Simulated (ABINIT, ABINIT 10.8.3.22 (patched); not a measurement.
# NaMgF3 (Pm-3m): changed settings of a GW run in ABINIT

Aim: change inputs of a GW run on NaMgF3 (Pm-3m) and see what moves.

Main program and level: ABINIT 10.8.3.22 (patched build); LDA and many-body steps on it, plane waves.

### 1. The starting structure

It takes space group Pm-3m (No. 221, cubic). Conventional cell: a = 3.951 Å, b = 3.951 Å, c = 3.951 Å, α = 90.00°, β = 90.00°, γ = 90.00°. Nearest to Na lie 12 F at 2.79 Å. Nearest to Mg lie 6 F at 1.98 Å. F has 2 Mg at 1.98 Å and 4 Na at 2.79 Å nearest. Farther neighbours and most contacts between anions are not listed.

The cell and positions are those that the Materials Project relaxed with its own functionals (PBE, PBE+U or r2SCAN), kept fixed.

### 2. Screening, 2×2×2 mesh, 40 bands, screening to 87.1 eV

This step: ABINIT 10.8.3.22 (patched build); RPA screening on LDA, plane waves, norm-conserving pseudopotentials.

The RPA dielectric matrix is built and inverted for each q.

Contents of run.abi:

```
acell 3*1.0 Angstrom
rprim 
  3.950839000000 0.000000000000 0.000000000000
  0.000000000000 3.950839000000 0.000000000000
  0.000000000000 0.000000000000 3.950839000000
ntypat 3
znucl 11 12 9
natom 5
typat 1 2 3 3 3
xred 
  0.000000000000 0.000000000000 0.000000000000
  0.500000000000 0.500000000000 0.500000000000
  0.500000000000 0.500000000000 0.000000000000
  0.500000000000 0.000000000000 0.500000000000
  0.000000000000 0.500000000000 0.500000000000
pp_dirpath "pseudos"
pseudos "Na.upf, Mg.upf, F.upf"
ecut 38
ngkpt 2 2 2
nshiftk 1
shiftk 0 0 0
kptopt 1
chksymbreak 0
istwfk *1
occopt 1
irdwfk 1
optdriver 3
nband 40
ecuteps 3.2
inclvkb 2
awtr 1
symchi 1
indata_prefix "in"
outdata_prefix "out"
tmpdata_prefix "tmp"
```

Started as:

```sh
$ abinit run.abi > log
```

Output:

```text
.Version 10.8.3.22 of ABINIT. v10.8.2 released Aug 2026.

 Symmetries : space group Pm -3 m (#221); Bravais cP (primitive cubic)
[... echo of the input left out ...]
== DATASET  1 ==================================================================
-   mpi_nproc: 1, omp_nthreads: -1 (-1 if OMP is not activated)

--- !DatasetInfo
iteration_state: {dtset: 1, }
dimensions: {natom: 5, nkpt: 4, mband: 40, nsppol: 1, nspinor: 1, nspden: 1, mpw: 4700, }
cutoff_energies: {ecut:  38.0, pawecutdg:  -1.0, }
electrons: {nelect:   4.00000000E+01, charge:   0.00000000E+00, occopt:   1.00000000E+00, tsmear:   1.00000000E-02, }

 SCREENING: Calculation of the susceptibility and dielectric matrices

 Based on a program developped by R.W. Godby, V. Olevano, G. Onida, and L. Reining.
 Incorporated in ABINIT by V. Olevano, G.-M. Rignanese, and M. Torrent.
.Using double precision arithmetic ; gwpc =  8

[... cell and pseudopotentials left out ...]
--------------------------------------------------------------------------------

 ==== K-mesh for the wavefunctions ====
 Number of points in the irreducible wedge :     4
[... list of points left out ...]
 Together with 48 symmetry operations and time-reversal symmetry
 yields     8 points in the full Brillouin Zone.

 ==== Q-mesh for the screening function ====
 Number of points in the irreducible wedge :     4
[... list of points left out ...]
 Together with 48 symmetry operations and time-reversal symmetry
 yields     8 points in the full Brillouin Zone.

 setmesh: FFT mesh size selected  =    27x   27x   27
          total number of points  =        19683

 vcoul_init : cutoff-mode = AUXILIARY_FUNCTION
 q-points for optical limit:   1
     1)      0.000010    0.000020    0.000030

- screening: taking advantage of time-reversal symmetry
- Maximum band index for partially occupied states nbvw = 20
- Remaining bands to be divided among processors   nbcw = 20
- Number of bands treated by each node ~20

 Number of electrons calculated from density =   40.0000; Expected =   40.0000
 average of density, n =  0.096116
 r_s =    1.3543
 omega_plasma =   29.9057 [eV]

 calculating chi0 at frequencies [eV] :
  1    0.000000E+00    0.000000E+00
  2    0.000000E+00    2.990565E+01

--------------------------------------------------------------------------------
  q-point number  1        q = ( 0.000000, 0.000000, 0.000000) [r.l.u.]
--------------------------------------------------------------------------------
[... chi0 elements left out ...]
 For q-point:  0.000010 0.000020 0.000030
  dielectric constant =   1.8986
  dielectric constant without local fields =   1.9494

  Average fulfillment of the sum rule on Im[epsilon] for q-point    1 :     14.01  [%]
[... wings left out ...]
  q-point number  2        q = ( 0.500000, 0.000000, 0.000000) [r.l.u.]
--------------------------------------------------------------------------------
[... chi0 elements left out ...]
  Average fulfillment of the sum rule on Im[epsilon] for q-point    2 :     20.23  [%]

 [... 2 further q-points ...]
```

Run time: 6.5 s. Hardware: 1 MPI rank of Arm Neoverse V2, shared host; peak memory 0.2 GiB.

Numbers from this step:

* ε∞ with local fields, on this mesh, along the program's q direction: 1.899
* the same without local fields: 1.949
* plasma frequency: 29.91 eV
* plane waves in the screening matrix: 123

Local fields lower ε∞ by 3 %. On a Γ-centred mesh this coarse the value itself is usually too large, while a short band sum pulls it down.

### 3. Base

The self-energy is evaluated for the states that the input lists, and the levels follow from it, in one-shot runs by the linearised quasiparticle equation.

This step: G0W0 on LDA, plane waves, norm-conserving pseudopotentials.

run.abi: that of step 2 with these lines changed.

```diff
@@ -26,8 +26,17 @@
 irdwfk 1
-optdriver 3
+optdriver 4
 nband 40
+gwcalctyp 0
+ecutsigx 38
+symsigma 1
+nkptgw 2
+kptgw 
+  0.5000000000 0.5000000000 0.5000000000
+  0.0000000000 0.0000000000 0.0000000000
+bdgw 
+  18 24
+  18 22
 ecuteps 3.2
-inclvkb 2
-awtr 1
-symchi 1
+irdscr 1
+ppmodel 1
 indata_prefix "in"
```

Started as:

```sh
$ abinit run.abi > log
```

Output:

```text
.Version 10.8.3.22 of ABINIT. v10.8.2 released Aug 2026.

 Symmetries : space group Pm -3 m (#221); Bravais cP (primitive cubic)
[... echo of the input left out ...]
== DATASET  1 ==================================================================
-   mpi_nproc: 1, omp_nthreads: -1 (-1 if OMP is not activated)

--- !DatasetInfo
iteration_state: {dtset: 1, }
dimensions: {natom: 5, nkpt: 4, mband: 40, nsppol: 1, nspinor: 1, nspden: 1, mpw: 4700, }
cutoff_energies: {ecut:  38.0, pawecutdg:  -1.0, }
electrons: {nelect:   4.00000000E+01, charge:   0.00000000E+00, occopt:   1.00000000E+00, tsmear:   1.00000000E-02, }

 SIGMA: Calculation of the GW corrections

 Based on a program developped by R.W. Godby, V. Olevano, G. Onida, and L. Reining.
 Incorporated in ABINIT by V. Olevano, G.-M. Rignanese, and M. Torrent.
.Using double precision arithmetic ; gwpc =  8

[... cell and pseudopotentials left out ...]
--------------------------------------------------------------------------------

 ==== K-mesh for the wavefunctions ====
 Number of points in the irreducible wedge :     4
[... list of points left out ...]
 Together with 48 symmetry operations and time-reversal symmetry
 yields     8 points in the full Brillouin Zone.

 ==== Q-mesh for screening function ====
 Number of points in the irreducible wedge :     4
[... list of points left out ...]
 Together with 48 symmetry operations and time-reversal symmetry
 yields     8 points in the full Brillouin Zone.

 vcoul_init : cutoff-mode = AUXILIARY_FUNCTION
 q-points for optical limit:   1
     1)      0.000010    0.000020    0.000030
 setmesh: FFT mesh size selected  =    45x   45x   45
          total number of points  =        91125

 Number of electrons calculated from density =   40.0000; Expected =   40.0000
 average of density, n =  0.096116
 r_s =    1.3543
 omega_plasma =   29.9057 [eV]

 === KS Band Gaps ===
  >>>> For spin  1
   Minimum direct gap =   6.1069 [eV], located at k-point      :   0.0000  0.0000  0.0000
   Fundamental gap    =   5.6505 [eV], Top of valence bands at :   0.5000  0.5000  0.5000
                                       Bottom of conduction at :   0.0000  0.0000  0.0000
 SIGMA fundamental parameters:
 PLASMON POLE MODEL  1
 number of plane-waves for SigmaX                 4697
 number of plane-waves for SigmaC and W            123
 number of plane-waves for wavefunctions          4697
 number of bands                                    40
 number of independent spin polarizations            1
 number of spinorial components                      1
 number of k-points in IBZ                           4
 number of q-points in IBZ                           4
 number of symmetry operations                      48
 number of k-points in BZ                            8
 number of q-points in BZ                            8
 number of frequencies for dSigma/dE                 9
 frequency step for dSigma/dE [eV]                0.25
 number of omega for Sigma on real axis              0
 max omega for Sigma on real axis  [eV]           0.00
 zcut for avoiding poles [eV]                     0.10

 EPSILON^-1 parameters (SCR file):
 dimension of the eps^-1 matrix on file            123
 dimension of the eps^-1 matrix used               123
 number of plane-waves for wavefunctions          4697
 number of bands                                    40
 number of q-points in IBZ                           4
 number of frequencies                               2
 number of real frequencies                          1
 number of imag frequencies                          1

 matrix elements of self-energy operator (all in [eV])

 Perturbative Calculation

--- !SelfEnergy_ee
iteration_state: {dtset: 1, }
kpoint     : [   0.500,    0.500,    0.500, ]
spin       : 1
KS_gap     :    9.965
QP_gap     :   15.083
Delta_QP_KS:    5.118
data: !SigmaeeData |
     Band     E0 <VxcDFT>   SigX SigC(E0)      Z dSigC/dE  Sig(E)    E-E0       E
       18  -1.120 -22.707 -30.255   4.813   0.815  -0.226 -24.937  -2.231  -3.351
       19  -1.120 -22.707 -30.255   4.813   0.815  -0.226 -24.937  -2.231  -3.351
       20  -1.120 -22.707 -30.255   4.813   0.815  -0.226 -24.937  -2.231  -3.351
       21   8.845  -8.476  -3.052  -2.238   0.906  -0.104  -5.589   2.887  11.732
       22  11.369 -10.675  -4.721  -2.318   0.896  -0.116  -7.417   3.258  14.628
       23  11.369 -10.675  -4.721  -2.318   0.896  -0.116  -7.417   3.258  14.628
[...]
--- !SelfEnergy_ee
iteration_state: {dtset: 1, }
kpoint     : [   0.000,    0.000,    0.000, ]
spin       : 1
KS_gap     :    6.107
QP_gap     :   10.953
Delta_QP_KS:    4.847
data: !SigmaeeData |
     Band     E0 <VxcDFT>   SigX SigC(E0)      Z dSigC/dE  Sig(E)    E-E0       E
[...]
20  -1.576 -22.397 -29.913   4.750   0.817  -0.224 -24.656  -2.259  -3.836
       21   4.530 -10.163  -5.208  -2.083   0.901  -0.110  -7.575   2.587   7.118
       22  11.776 -12.005  -5.502  -2.366   0.900  -0.111  -8.282   3.723  15.499

== END DATASET(S) ==============================================================
================================================================================

 -outvars: echo values of variables after computation  --------
           etotal      0.0000000000E+00
            nband          40
             nkpt           4
          spgroup         221
 [... the other variables as echoed above ...]

 Calculation completed.
```

It took 4.5 s on 1 MPI rank; peak memory 0.24 GiB.

Numbers from this step:

```yaml
g0w0_gap_on_the_points_computed: 10.47 eV
starting_gap_on_the_mesh: 5.650 eV
k_of_the_valence_top: 0.5, 0.5, 0.5
k_of_the_conduction_bottom: 0, 0, 0
z_at_the_valence_top: 0.815
z_at_the_conduction_bottom: 0.901
least_direct_g0w0_gap_on_the_computed_points: 10.95 eV
```

The gap on the mesh goes from 5.65 eV to 10.47 eV, a correction of +4.82 eV.

### 4. Broadening of the poles

run.abi: that of step 3 with these lines changed.

```diff
@@ -41,2 +41,3 @@
 ppmodel 1
+zcut 1.0 eV
 indata_prefix "in"
```

Started as:

```sh
$ abinit run.abi > log
```

Output:

```text
.Version 10.8.3.22 of ABINIT. v10.8.2 released Aug 2026.

 Symmetries : space group Pm -3 m (#221); Bravais cP (primitive cubic)
[... echo of the input left out ...]
== DATASET  1 ==================================================================
-   mpi_nproc: 1, omp_nthreads: -1 (-1 if OMP is not activated)

--- !DatasetInfo
iteration_state: {dtset: 1, }
dimensions: {natom: 5, nkpt: 4, mband: 40, nsppol: 1, nspinor: 1, nspden: 1, mpw: 4700, }
cutoff_energies: {ecut:  38.0, pawecutdg:  -1.0, }
electrons: {nelect:   4.00000000E+01, charge:   0.00000000E+00, occopt:   1.00000000E+00, tsmear:   1.00000000E-02, }

 SIGMA: Calculation of the GW corrections

 Based on a program developped by R.W. Godby, V. Olevano, G. Onida, and L. Reining.
 Incorporated in ABINIT by V. Olevano, G.-M. Rignanese, and M. Torrent.
.Using double precision arithmetic ; gwpc =  8

[... cell and pseudopotentials left out ...]
--------------------------------------------------------------------------------

 ==== K-mesh for the wavefunctions ====
 Number of points in the irreducible wedge :     4
[... list of points left out ...]
 Together with 48 symmetry operations and time-reversal symmetry
 yields     8 points in the full Brillouin Zone.

 ==== Q-mesh for screening function ====
 Number of points in the irreducible wedge :     4
[... list of points left out ...]
 Together with 48 symmetry operations and time-reversal symmetry
 yields     8 points in the full Brillouin Zone.

 vcoul_init : cutoff-mode = AUXILIARY_FUNCTION
 q-points for optical limit:   1
     1)      0.000010    0.000020    0.000030
 setmesh: FFT mesh size selected  =    45x   45x   45
          total number of points  =        91125

 Number of electrons calculated from density =   40.0000; Expected =   40.0000
[...]
number of omega for Sigma on real axis              0
 max omega for Sigma on real axis  [eV]           0.00
 zcut for avoiding poles [eV]                     1.00

 EPSILON^-1 parameters (SCR file):
 dimension of the eps^-1 matrix on file            123
 dimension of the eps^-1 matrix used               123
 number of plane-waves for wavefunctions          4697
 number of bands                                    40
 number of q-points in IBZ                           4
 number of frequencies                               2
 number of real frequencies                          1
 number of imag frequencies                          1

 matrix elements of self-energy operator (all in [eV])

 Perturbative Calculation

--- !SelfEnergy_ee
iteration_state: {dtset: 1, }
kpoint     : [   0.500,    0.500,    0.500, ]
spin       : 1
KS_gap     :    9.965
QP_gap     :   15.083
Delta_QP_KS:    5.118
data: !SigmaeeData |
     Band     E0 <VxcDFT>   SigX SigC(E0)      Z dSigC/dE  Sig(E)    E-E0       E
       18  -1.120 -22.707 -30.255   4.813   0.815  -0.226 -24.937  -2.231  -3.351
       19  -1.120 -22.707 -30.255   4.813   0.815  -0.226 -24.937  -2.231  -3.351
       20  -1.120 -22.707 -30.255   4.813   0.815  -0.226 -24.937  -2.231  -3.351
[...]
--- !SelfEnergy_ee
iteration_state: {dtset: 1, }
kpoint     : [   0.000,    0.000,    0.000, ]
spin       : 1
KS_gap     :    6.107
QP_gap     :   10.953
Delta_QP_KS:    4.847
data: !SigmaeeData |
     Band     E0 <VxcDFT>   SigX SigC(E0)      Z dSigC/dE  Sig(E)    E-E0       E
[...]
21   4.530 -10.163  -5.208  -2.083   0.901  -0.110  -7.575   2.587   7.118
       22  11.776 -12.005  -5.502  -2.366   0.899  -0.112  -8.286   3.719  15.495

== END DATASET(S) ==============================================================
================================================================================

 -outvars: echo values of variables after computation  --------
           etotal      0.0000000000E+00
            nband          40
             nkpt           4
          spgroup         221
 [... the other variables as echoed above ...]

 Calculation completed.
```

Wall time 4.5 s (1 MPI rank); peak memory 0.24 GiB.

This step gave:

```
G0W0 gap on the points computed              : 10.47 eV
starting gap on the mesh                     : 5.650 eV
k of the valence top                         : 0.5, 0.5, 0.5
k of the conduction bottom                   : 0, 0, 0
Z at the valence top                         : 0.815
Z at the conduction bottom                   : 0.901
least direct G0W0 gap on the computed points : 10.95 eV
```

Against G0W0 in ABINIT (2×2×2 mesh, 40 bands, screening to 87.1 eV, Godby-Needs plasmon pole), the gap moves by +0.000 eV.

### 5. No symmetry in the self-energy

run.abi: that of step 4 with these lines changed.

```diff
@@ -30,3 +30,3 @@
 ecutsigx 38
-symsigma 1
+symsigma 0
 nkptgw 2
@@ -41,3 +41,2 @@
 ppmodel 1
-zcut 1.0 eV
 indata_prefix "in"
```

Started as:

```sh
$ abinit run.abi > log
```

Output:

```text
.Version 10.8.3.22 of ABINIT. v10.8.2 released Aug 2026.

 Symmetries : space group Pm -3 m (#221); Bravais cP (primitive cubic)
[... echo of the input left out ...]
== DATASET  1 ==================================================================
-   mpi_nproc: 1, omp_nthreads: -1 (-1 if OMP is not activated)

--- !DatasetInfo
iteration_state: {dtset: 1, }
dimensions: {natom: 5, nkpt: 4, mband: 40, nsppol: 1, nspinor: 1, nspden: 1, mpw: 4700, }
cutoff_energies: {ecut:  38.0, pawecutdg:  -1.0, }
[...]
Band     E0 <VxcDFT>   SigX SigC(E0)      Z dSigC/dE  Sig(E)    E-E0       E
[...]
21   4.530 -10.163  -5.208  -2.083   0.901  -0.110  -7.575   2.587   7.118
       22  11.776 -12.005  -5.502  -2.366   0.900  -0.111  -8.282   3.723  15.499

== END DATASET(S) ==============================================================
================================================================================

 -outvars: echo values of variables after computation  --------
           etotal      0.0000000000E+00
            nband          40
             nkpt           4
          spgroup         221
 [... the other variables as echoed above ...]

 Calculation completed.
```

The job ended after 7.1 s (1 MPI rank; peak memory 0.24 GiB).

This step gave:

```yaml
g0w0_gap_on_the_points_computed: 10.47 eV
starting_gap_on_the_mesh: 5.650 eV
k_of_the_valence_top: 0.5, 0.5, 0.5
k_of_the_conduction_bottom: 0, 0, 0
least_direct_g0w0_gap_on_the_computed_points: 10.95 eV
```

Against G0W0 in ABINIT (2×2×2 mesh, 40 bands, screening to 87.1 eV, Godby-Needs plasmon pole), the gap moves by −0.001 eV.

(Part 1 of 2 ends here.)

[Paths, hosts, dates, memory and timing lines, banners, echoed tables and standing remarks are left out of the program output.]

[Logs are printed without paths, hosts, clocks, repeated set-up lines and the standing remarks that a program may print on its own settings, such as how far it seeks lower states.]

[Runs of the session that timed out or met a known fault of the program may be left out.]

[Hosts, paths, dates, database ids (printed as entryN), source tags and the programs' standing remarks are cut or masked in the printed files.]

[G0W0 gaps are taken among the corrected bands and points alone; a level outside them can change the order at an edge.]

[Where the unnamed code stands beside ABINIT at settings called matched, ABINIT's density can come from a denser mesh and the files from another edition; pairs whose starting gaps differed by over 0.03 eV were left out, so agreement reads better than it is.]
